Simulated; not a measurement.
**Preparing GaN (F-43m) as a host crystal**

Before any defect goes in: GaN (F-43m) at rest, and how it screens a charge.

Calculated with an electronic-structure code; plane-wave PAW DFT, r2SCAN; relaxation of the host's cell and atoms; PAW set soft_1, in the first sound run; inputs show where later runs differ.

### Step 1. The starting structure

Symmetry: F-43m, No. 216, cubic system. Conventional cell: a = 4.500 Å, b = 4.500 Å, c = 4.500 Å, α = 90.00°, β = 90.00°, γ = 90.00°. Nearest to Ga lie 4 N at 1.95 Å. N has 4 Ga at 1.95 Å nearest. Farther neighbours and most contacts between anions are not listed.

### Step 2. Host cell relaxation

Cell and atoms are relaxed together, until forces and stress fall under their thresholds.

File cell/input.yaml:

```yaml
crystal:
  lattice:
    - [0.0, 2.25, 2.25]
    - [2.25, 0.0, 2.25]
    - [2.25, 2.25, 0.0]
  atoms:
    - { symbol: Ga, position: [0.0, 0.0, 0.0] }
    - { symbol: "N", position: [0.25, 0.25, 0.25] }
basis:
  ecutwfc: 500
  xc_grid: 2
hamiltonian:
  xc: r2scan
  pseudopotentials: { kind: paw, paw: { folder: soft_1 } }
kpoints:
  mp_grid: { grid: [11, 11, 11] }
scf:
  occupations: { method: fixed }
  max_iter: 100
relax:
  f_tol: 0.005
  max_steps: 60
  cell: {}
output:
  forces: true
  stress: true
checkpoint:
  write: "../cell.run"
  compress: false
  write_wavefunctions: false
  write_every: 100000
```

Command:

```bash
$ dft run input.yaml --threads 32 --pin off --max-ram 84787MiB --backend cuda --events-out ev --progress --plain --runs-dir out --max-vram 78GiB
```

Numbers of over 12 decimals in the logs are rounded to 6 here.

The program printed:

```text
[... repeated set-up lines and file paths are left out, and long positions are rounded to six places ...]
Engine: dft, aarch64-unknown-linux-gnu
Pseudopotentials: kind: paw
Pseudopotential: Ga, paw, valence charge 13, recommended cutoff 500 eV (meta_gga), soft_1/Ga.paw
Pseudopotential: N, paw, valence charge 5, recommended cutoff 500 eV (meta_gga), soft_1/N.paw
Functional definition: r2SCAN
  parameter k0 = 0.174
  parameter k1 = 0.065
  parameter a1 = 4.9479
  exchange = r2scan_x(k0 = k0, k1 = k1, a1 = a1)
  correlation = r2scan_c
[...]
Crystal: 2 atoms, lattice volume = 22.781 Å³
Basis set: ecut = 500 eV, 561 PW (Γ), exchange–correlation on 48×48×48 points (8 copies of the dense FFT grid, shifted against one another)
Bands: 13, of which v1, the nominal top of the filled ones, is band 9 counted from 1 (8 counted from 0)
Symmetry: 24 space group operations
Space group: F-43m (ITA 216), of the structure as read, at distance tolerance 2.8e-5 Å
k-points: 56 of 1331 (time reversal used)
Non-local potential: Ga, projectors of the file, l = 0: 2, l = 1: 2, l = 2: 3, l = 3: 1
Non-local potential: N, projectors of the file, l = 0: 2, l = 1: 2, l = 2: 1
PAW form: soft (Blöchl's): semilocal exchange-correlation on the pseudo side does not see the compensation charge
PAW frozen core: Ga, regenerated for the run's functional (the file was generated under x = pbe(κ = 0.804, μ = 0.219515), c = pbe(β = 0.066725))
PAW frozen core: N, regenerated for the run's functional (the file was generated under x = pbe(κ = 0.804, μ = 0.219515), c = pbe(β = 0.066725))
PAW one-centre angular grid: Ga, 590 points (default); XC on 160 Gauss nodes
PAW one-centre angular grid: N, 302 points (default); XC on 160 Gauss nodes
Initial density: superposition of atomic densities (chi_scale 0.1, normalization cell, long waves kept (reshape's long-wave potential 0.00 eV rms))
Initial wavefunctions: pseudopotential atomic-orbital guess
[...]
Functional: x = r2scan, c = r2scan; τ floored in thin density (d = 2e-4 eV/Å³)
SCF iter   1: F=—  HF=-4176.850838 eV  |Δ(HF+E_count)|=         —  Δρ=1.16e-1  dr2=2.45e0  dr2_τ=2.85e-1  Hψ=3283
preconditioner: auto → none  [insulator: Δε(μ)=2.736 eV  Ē_g=20.232 eV  n_scr=8 (ndim 8)  ℏωp=33.0 eV  f_vac=0.000  ε∞_Penn≈3.7]
SCF iter   2: F=—  HF=-4176.406544 eV  |Δ(HF+E_count)|=   4.44e-1  Δρ=5.47e-2  dr2=3.29e-1  dr2_τ=9.39e-2  Hψ=1903
[...]
SCF iter   8: F=-4176.376178 eV  HF=-4176.376178 eV  |Δ(HF+E_count)|=   2.96e-8  Δρ=2.91e-6  dr2=1.42e-9  dr2_τ=2.10e-11  Hψ=2371
SCF 1 converged in 8 iterations: F = -4176.376178 eV  dr2 = 1.42e-9
  greatest PAW one-centre occupation: 0.994 electrons in one spin orbital (limit 2), on the Ga atom at site 0 (counted from 0), in its partial waves of l = 2
relax step   1: F+E_penalty+E_count = -4176.37617796 eV  Δ(F+E_penalty+E_count) = +0.000e0 eV  max|allowed force component| = 1.503e-17 eV/Å  Δτ_max = 0.0000 Å  P = -0.240 GPa  Ω = 22.781 Å³  (8 SCF iters, dr2 threshold 1.00e-7 eV, accepted)
[... the SCF cycles and remarks between the steps are left out from here to the last step ...]
relax step   2: F+E_penalty+E_count = -4176.37620703 eV  Δ(F+E_penalty+E_count) = -2.906e-5 eV  max|allowed force component| = 2.718e-17 eV/Å  Δτ_max = 0.0000 Å  P = -0.091 GPa  Ω = 22.764 Å³  energy of the carried Pulay correction = +1.138e-5 eV  (2 SCF iters, dr2 threshold 1.44e-7 eV, accepted)
relax step   3: F+E_penalty+E_count = -4176.37621717 eV  Δ(F+E_penalty+E_count) = -1.014e-5 eV  max|allowed force component| = 3.527e-17 eV/Å  Δτ_max = 0.0000 Å  P = -0.004 GPa  Ω = 22.754 Å³  energy of the carried Pulay correction = +1.833e-5 eV  (3 SCF iters, dr2 threshold 2.07e-8 eV, accepted)
[...]
iter 1 solved again at ethr=1.13e-8 eV; its pass at ethr=3.10e-3 eV (dr2=2.03e-6 eV) is discarded
SCF iter   1: F=—  HF=-4176.376189 eV  |Δ(HF+E_count)|=         —  Δρ=1.07e-5  dr2=1.35e-8  dr2_τ=3.57e-9  Hψ=5459
[...]
SCF iter   2: F=—  HF=-4176.376189 eV  |Δ(HF+E_count)|=   8.30e-9  Δρ=6.33e-6  dr2=3.30e-9  dr2_τ=3.81e-10  Hψ=1232
SCF iter   3: F=—  HF=-4176.376189 eV  |Δ(HF+E_count)|=   3.88e-9  Δρ=1.80e-6  dr2=8.24e-10  dr2_τ=1.18e-10  Hψ=1236
SCF iter   4: F=-4176.376189 eV  HF=-4176.376189 eV  |Δ(HF+E_count)|=  2.18e-10  Δρ=2.21e-7  dr2=1.02e-11  dr2_τ=1.31e-12  Hψ=4271
SCF 4 converged in 4 iterations: F = -4176.376189 eV  dr2 = 1.02e-11
relax step   4: F+E_penalty+E_count = -4176.37618948 eV  Δ(F+E_penalty+E_count) = +2.769e-5 eV  max|allowed force component| = 1.850e-17 eV/Å  Δτ_max = 0.0000 Å  P = -0.004 GPa  Ω = 22.754 Å³  stress off target by 4.20e-3 GPa  SCF on the basis re-selected at this cell (its energy is not comparable with the rows above)  (4 SCF iters)
basis re-selected at this cell: Δ(F+E_penalty+E_count) = +2.769e-5 eV, ΔP = -0.000 GPa vs the last step (what re-selecting the basis moved, of the pressure what is left beyond the Pulay correction that the steps carried, after the strain that the cell walked [...]
SCF converged after 4 iterations
Free energy (F): -4176.376189 eV
Harris-Foulkes:  -4176.376189 eV  (|F-HF|=9.09e-12)
Internal energy: -4176.376189 eV  (E = F + TS)
E sigma→0 (E₀):  -4176.376189 eV
Fermi energy:    9.449697 eV
--- Per-component energies (eV) ---
  E_band       = -15.183438
  E_kinetic    = 240.485313
  E_local      = -1412.518153  (includes V_loc(G=0)·N_el)
  E_nonlocal   = -53.044822
  E_hartree    = 897.212119
  E_xc         = -115.858196
  E_vxc        = -140.032313  (∫ρ·V_xc dr)
  E_paw        = -2141.426737  (= ΣΔE_a)
  E_vpaw       = -452.136538  (= ΣTr[D̂ρ^β])
  E_aug_tail   = 0.000016  (compensation charges beyond the density's cutoff)
  E_vtau       = 7.638777  (kinetic-family band-sum trace: ∫τ·v_τ [+ j·A + Jᵃ·Aᵃ] dr)
  E_ewald      = -1590.543099
  E_core_change = -0.682630  (= ΣΔE_core)
  E_smearing   = -0.000000  (= −TS)
  E_closure    = -0.000000  (closes the sum)
  Σ components = -4176.376189   (vs F -4176.376189, Δ=0.00e0)
--- Forces (eV/Å), atoms counted from 1 ---
  atom   1  Ga    -0.00000000     0.00000000     0.00000000
  atom   2  N     -0.00000000     0.00000000     0.00000000
  max |Σ_I F_I| component: 1.48e-16 eV/Å
--- Stress (GPa, compression-positive) ---
       -0.004197      -0.000000       0.000000
        0.000000      -0.004197       0.000000
        0.000000       0.000000      -0.004197
  P = ⅓ Tr σ = -0.0042 GPa (-0.042 kbar)
--- Band table (eV; the first three rows and the last of 56) ---
  k-point 0: bands = ["-7.3322", "-4.4326", "-4.4326", "-4.4326", [... 5 left out ...] "11.6181", "20.5163", "20.5163", "20.5163"]
  k-point 1: bands = ["-7.2401", "-4.4206", "-4.4206", "-4.3993", [... 5 left out ...] "12.3576", "20.0885", "20.6613", "20.6613"]
  [... further k-points left out ...]
--- Relaxed structure (3 steps of the walk, 3 accepted, 1 SCFs on fresh bases) ---
  F+E_penalty+E_count = -4176.37618948 eV   max|allowed force component| = 1.850e-17 eV/Å   (the final SCF, on the basis selected at the relaxed cell)
  cell:  # Å, volume = 22.7538 Å³
    - [0, 2.249097, 2.249097]
    - [2.249097, 0, 2.249097]
    - [2.249097, 2.249097, 0]
  atoms:
    - { symbol: Ga, position: [0, 0, 0] }
    - { symbol: N, position: [0.25, 0.25, 0.25] }
```

Run time: 1.8 s. Hardware: 1 × NVIDIA GB200 with 32 threads of Arm Neoverse V2, shared host; peak memory 1 GiB; 6.5 s of CPU time.

Little changed from the start: no atom moved by 0.005 Å and no cell edge by 0.1 %.

This step gave:

```yaml
pressure: -0.004197 GPa
```

### Step 3. Dielectric tensors of the host

The response to a uniform electric field gives the electronic dielectric tensor.

This step: plane-wave PAW DFPT, PBEsol; dielectric tensors, Born charges and zone-centre modes of the host; PAW set soft_1.

File eps/input.yaml:

```yaml
crystal:
  lattice:
    - [0.0, 2.2490969496, 2.2490969496]
    - [2.2490969496, 0.0, 2.2490969496]
    - [2.2490969496, 2.2490969496, 0.0]
  atoms:
    - { symbol: Ga, position: [0.0, 0.0, 0.0] }
    - { symbol: "N", position: [0.25, 0.25, 0.25] }
basis:
  ecutwfc: 420
hamiltonian:
  xc: pbesol
  pseudopotentials: { kind: paw, paw: { folder: soft_1 }, xc_functional: pbe }
kpoints:
  mp_grid: { grid: [9, 9, 9] }
scf:
  occupations: { method: fixed }
  max_iter: 100
phonons:
  method: dfpt
  dielectric: true
  rigid_motions: translations
```

The program printed:

```text
[...]
device memory: the entry about to start is reckoned to put 1.5 GiB on a device that reports 182.5 GiB free (of which the cap on the GPU budget leaves the run 78.0 GiB)
GPU FFT provider: cuFFT
GPU libraries: cuBLAS 13.8.1, cuFFT 12.4.0, cuSOLVER 12.3.2
GPU matrix products: emulated (plane waves: as basis.precision tells), large ones in fixed point in workspaces of 1.00 GiB
Crystal: 2 atoms, lattice volume = 22.754 Å³
Basis set: ecut = 420 eV, 459 PW (Γ), exchange–correlation on 48×48×48 points (8 copies of the dense FFT grid, shifted against one another)
Bands: 13, of which v1, the nominal top of the filled ones, is band 9 counted from 1 (8 counted from 0)
Symmetry: 24 space group operations
k-points: 125 of 729 (irreducible under 4 space group operations, time reversal used)
[...]
GPU buffer pool allocated for 13824 grid points (all kernels)
GPU transforms: local potential and band sums: pruned to the plane-wave sphere, on 24×24×24
[...]
SCF iter   1: F=—  HF=-4123.408776 eV  |Δ(HF+E_count)|=         —  Δρ=1.04e-1  dr2=2.08e0  Hψ=7531
[...]
SCF iter   8: F=-4122.838173 eV  HF=-4122.838173 eV  |Δ(HF+E_count)|=   3.59e-9  Δρ=5.95e-7  dr2=5.68e-11  Hψ=10511
SCF 1 converged in 8 iterations: F = -4122.838173 eV  dr2 = 5.68e-11
[...]
the response reads at least the filled bands of the reference SCF and the lowest empty band at each k-point, and that SCF's band table does not vouch for those bands. The notice of the band table in this run's record says why
NSCF: frozen V_eff on 1 k-points
[...]
DFPT response loops at Γ: preconditioner auto → none (the input reference at scf.mixing.eps_inf says where Resta's filter doesn't serve); β = 0.50; Broyden in place of MSR1
── the response to a field inside a basis, on 10×10×10 k-points: an SCF that follows is theirs, and a resumed run solves both again ──
Bands: 10, of which v1, the nominal top of the filled ones, is band 9 counted from 1 (8 counted from 0)
k-points: 110 of 1000 (irreducible under 6 space group operations, time reversal used)
[...]
Eigensolver: Dense (110 Hₖ)
SCF iter   1: F=—  HF=-4122.839460 eV  |Δ(HF+E_count)|=         —  Δρ=3.97e-4  dr2=8.67e-6
[...]
SCF iter   4: F=-4122.839461 eV  HF=-4122.839461 eV  |Δ(HF+E_count)|=   9.26e-7  Δρ=1.64e-5  dr2=4.27e-8
SCF 1 converged in 4 iterations: F = -4122.839461 eV  dr2 = 4.27e-8
[...]
WARN: field response: ε∞ stands inside a basis, on 10×10×10 points; [...]
SCF converged after 8 iterations
Free energy (F): -4122.838173 eV
[...]
Internal energy: -4122.838173 eV  (E = F + TS)
E sigma→0 (E₀):  -4122.838173 eV
Fermi energy:    9.587062 eV
[...]
--- Band table (eV; the first three rows and the last of 125) ---
[...]
[... further k-points left out ...]
--- Phonons (Γ-DFPT): 2 representative perturbations + reference, on 125 of 729 k-points (Σ response iterations 11) ---
  k mesh reduced under 4 symmetry operations, with k and −k counted as one. Each operation leaves every solved perturbation unchanged. A smaller set is not considered because the run solves the response to a homogeneous field
  ASR residual: 2.547e-4 → 0.000e0 eV/Å²; symmetrization residual: 4.157e-8 eV/Å²
  ASR residual per site (eV/Å²): 2.55e-4 1.61e-4
  Γ frequencies (cm⁻¹): 0.00 0.00 0.00 536.12 536.12 536.12
  ε∞ (high-frequency dielectric tensor):
        6.002980     0.000000    -0.000000
        0.000000     6.002980     0.000000
       -0.000000     0.000000     6.002980
  ε⁰ (static dielectric tensor: ions relaxed, cell fixed):
       10.559927    -0.000000     0.000000
       -0.000000    10.559927     0.000000
        0.000000     0.000000    10.559927
  ε⁰ − ε∞ (ionic part):
        4.556946    -0.000000     0.000000
       -0.000000     4.556946     0.000000
        0.000000     0.000000     4.556946
  softest optical mode at Γ: 536.12 cm⁻¹; the repairs (sum rule, projections) moved no ω² at Γ by more than (1.77 cm⁻¹)²
  Born effective charges Z* (e; rows j = field, columns β = displacement):
    site 0:
         2.65786   -0.00000    0.00000
        -0.00000    2.65786    0.00000
         0.00000    0.00000    2.65786
    site 1:
        -2.65786    0.00000   -0.00000
         0.00000   -2.65786   -0.00000
        -0.00000   -0.00000   -2.65786
  Z* charge neutrality: 3.398e-5 e pre-enforcement
  solved inside a basis spanned on kpoints, on 10×10×10 k-points, its susceptibility summed on 14×14×14: ε∞ is read to err by 1.8e-2, Z* by 1.4e-2 e (field_mesh: kpoints solves on kpoints); Z* is corrected for what the basis lacks
  optical modes at Γ without the LO–TO term, one row a degenerate level:
      ω (cm⁻¹)  modes    IR ((D/Å)²/amu)
        536.12      3            41.9187
  optical modes at Γ + LO–TO along q̂ = [1.0000, 0.0000, 0.0000]:
      ω (cm⁻¹)  modes    IR ((D/Å)²/amu)
        536.12      2            27.9458
        711.06      1            13.9729
  optical modes at Γ + LO–TO along q̂ = [0.0000, 1.0000, 0.0000]:
      ω (cm⁻¹)  modes    IR ((D/Å)²/amu)
        536.12      2            27.9458
        711.06      1            13.9729
  optical modes at Γ + LO–TO along q̂ = [0.0000, 0.0000, 1.0000]:
      ω (cm⁻¹)  modes    IR ((D/Å)²/amu)
        536.12      2            27.9458
        711.06      1            13.9729
```

It took 5.8 s on 1 × NVIDIA GB200 with 32 threads; peak memory 1.5 GiB; 58 s of CPU time.

The column dr2 measures how far the density is from self-consistency, as an energy; F and HF (Harris–Foulkes) agree once it is small.

Electronic dielectric tensor:

```
6.00 0.00 0.00
0.00 6.00 0.00
0.00 0.00 6.00
```

Static dielectric tensor:

```
10.56  0.00  0.00
 0.00 10.56  0.00
 0.00  0.00 10.56
```

The electronic dielectric tensor is isotropic, 6.00. The static dielectric tensor is isotropic, 10.56.

### Step 4. Host on a dense mesh

This step: plane-wave PAW DFT, r2SCAN; single point of the defect-free host, a test of the k-point sampling; PAW set soft_1.

File dense/input.yaml:

```yaml
crystal:
  lattice:
    - [0.0, 2.2490969496, 2.2490969496]
    - [2.2490969496, 0.0, 2.2490969496]
    - [2.2490969496, 2.2490969496, 0.0]
  atoms:
    - { symbol: Ga, position: [0.0, 0.0, 0.0] }
    - { symbol: "N", position: [0.25, 0.25, 0.25] }
basis:
  ecutwfc: 500
  xc_grid: 2
hamiltonian:
  xc: r2scan
  pseudopotentials: { kind: paw, paw: { folder: soft_1 } }
kpoints:
  mp_grid: { grid: [11, 11, 11] }
scf:
  occupations: { method: fermi_dirac, width: 0.01 }
  max_iter: 100
  lower_state_search: "off"
checkpoint:
  write: "../dense.run"
  compress: false
  write_wavefunctions: false
  write_every: 100000
```

The program printed:

```text
[...]
GPU FFT provider: cuFFT
GPU libraries: cuBLAS 13.8.1, cuFFT 12.4.0, cuSOLVER 12.3.2
[...]
Crystal: 2 atoms, lattice volume = 22.754 Å³
Basis set: ecut = 500 eV, 561 PW (Γ), exchange–correlation on 48×48×48 points (8 copies of the dense FFT grid, shifted against one another)
Bands: 13, of which v1, the nominal top of the filled ones, is band 9 counted from 1 (8 counted from 0)
Symmetry: 24 space group operations
[...]
k-points: 56 of 1331 (time reversal used)
[...]
GPU buffer pool allocated for 13824 grid points (all kernels)
[...]
SCF iter   1: F=-4175.490174 eV  HF=-4176.851803 eV  |Δ(HF+E_count)|=         —  Δρ=1.16e-1  dr2=2.46e0  dr2_τ=2.86e-1  Hψ=3915
[...]
SCF iter   8: F=-4176.376189 eV  HF=-4176.376189 eV  |Δ(HF+E_count)|=   3.16e-8  Δρ=2.79e-6  dr2=1.26e-9  dr2_τ=1.79e-11  Hψ=1502
SCF 1 converged in 8 iterations: F = -4176.376189 eV  dr2 = 1.26e-9
[...]
SCF converged after 8 iterations
Free energy (F): -4176.376189 eV
[...]
Internal energy: -4176.376189 eV  (E = F + TS)
E sigma→0 (E₀):  -4176.376189 eV
Fermi energy:    10.539345 eV
[...]
```

Elapsed: 1 s, on 1 × NVIDIA GB200 with 32 threads; peak memory 1 GiB.

(Part 1 of 2 ends here.)

[Logs are printed without paths, hosts, clocks, repeated set-up lines and the standing remarks that a program may print on its own settings, such as how far it seeks lower states.]

[Hosts, paths, dates, database ids (printed as entryN), source tags and the programs' standing remarks are cut or masked in the printed files.]

[Runs of the host that timed out are not shown.]

[For some hosts the program warned that the k-mesh of the response run may be too coarse for force constants and the static dielectric constant; such warnings are not always shown.]
